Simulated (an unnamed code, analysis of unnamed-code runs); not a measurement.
## V2O5 (hole on O): energy with the carrier kept on the first site against fraction of the hop, fitted and tested on a withheld row

System: V2O5 (hole on O), 24 V and 60 O in the cell. Cell as run: a = 10.616, b = 11.511, c = 8.746 Å, angles 90.0, 90.0, 90.0°, 84 atoms. From the study “Can an added hole hop between O atoms in V2O5 (Pmmn)?”.

Method: energies of the points on the straight line between the two relaxed structures, PBEsol+U (O p 6.0 eV); PAW set soft_1 (analysis of the unnamed code runs 0.2.0). Settings shared by all rows: cutoff 420 eV, 1×1×1 k-mesh, smearing width 0.01 eV. The cell carries charge +1 in a uniform background. The top lies between computed points: the barrier is read where straight lines through the two branches cross, near a fraction of 0.60. A straight line need not be the lowest path, so the true barrier at this U can be lower, or higher if the ends can still break their symmetry. What this leaves open: sampling at the zone centre alone can move energies of charged and open-shell states by tenths of an eV or more in cells of this size; the images are only 8.7 Å apart; gap and trapping depend on the U chosen (O p 6.0 eV).

Atoms on the straight line between the two relaxed structures; the second site's minimum lies at 0.335 eV.

Results; the value marked ? is withheld:

```
fraction of the hop  energy with the carrier kept on the first site (eV)
                  0                                               0.0000
              0.125                                               0.0459
               0.25                                               0.1662
              0.375                                                    ?
                0.5                                               0.5809
              0.625                                               0.8699
```

**Question.** Fit the rows given and predict the energy with the carrier kept on the first site at fraction of the hop = 0.375.

**Law.** A carrier kept on its first site sees a nearly harmonic surface as the atoms move towards the structure of the second site, so its energy rises as λ x² from the minimum, with a cubic term for anharmonicity. In symbols, E = c2 x² + c3 x³, with energy with the carrier kept on the first site in eV.

**Fit.** Least squares on 4 rows gives c2 = 2.82167 and c3 = -0.959714.

| fraction of the hop | computed | fit | computed − fit |
| --- | --- | --- | --- |
| 0.125 | 0.0459 | 0.04221 | 0.00369 |
| 0.25 | 0.1662 | 0.16136 | 0.00484 |
| 0.5 | 0.5809 | 0.58545 | -0.00455 |
| 0.625 | 0.8699 | 0.86791 | 0.00199 |

Carried on to x = 1 the fit gives c2 + c3 = 1.86 eV, an estimate of the reorganisation energy beyond the rows computed; at x = 1/2 it gives 0.585 eV.

**Prediction.** At fraction of the hop = 0.375 the law predicts 0.34619 eV. The computed value is 0.3463 eV, 0.00011 above the prediction (under 0.1 % of it). The row lies between fitted rows, so this is an interpolation. The miss is smaller than the rms residual of the fit, 0.00393.

Wall times in the study that this comes from, which may hold more runs than are used here (unnamed code, V2O5, 84 atoms, k-mesh 1×1×1, cutoff 420 eV), all on 8 threads of Arm Neoverse V2, shared host:

| run | level | charge | runs | wall time |
| --- | --- | --- | --- | --- |
| relaxation of atoms | PBEsol+U | 0 | 1 | 62 s |
| relaxation of atoms | PBEsol+U, spin-polarised | +1 | 2 | 3.5 to 4.1 min each |
| SCF, from a saved state | PBEsol+U, spin-polarised | +1 | 10 | 28 s to 4 min each |
| SCF | PBEsol+U, spin-polarised | +1 | 1 | 34 s |

Each time is that of one step. Some steps read the files of earlier runs, which need not all be listed here.

[Logs are printed without paths, hosts, clocks, repeated set-up lines and the standing remarks that a program may print on its own settings, such as how far it seeks lower states.]

[Hosts, paths, dates, database ids (printed as entryN), source tags and the programs' standing remarks are cut or masked in the printed files.]
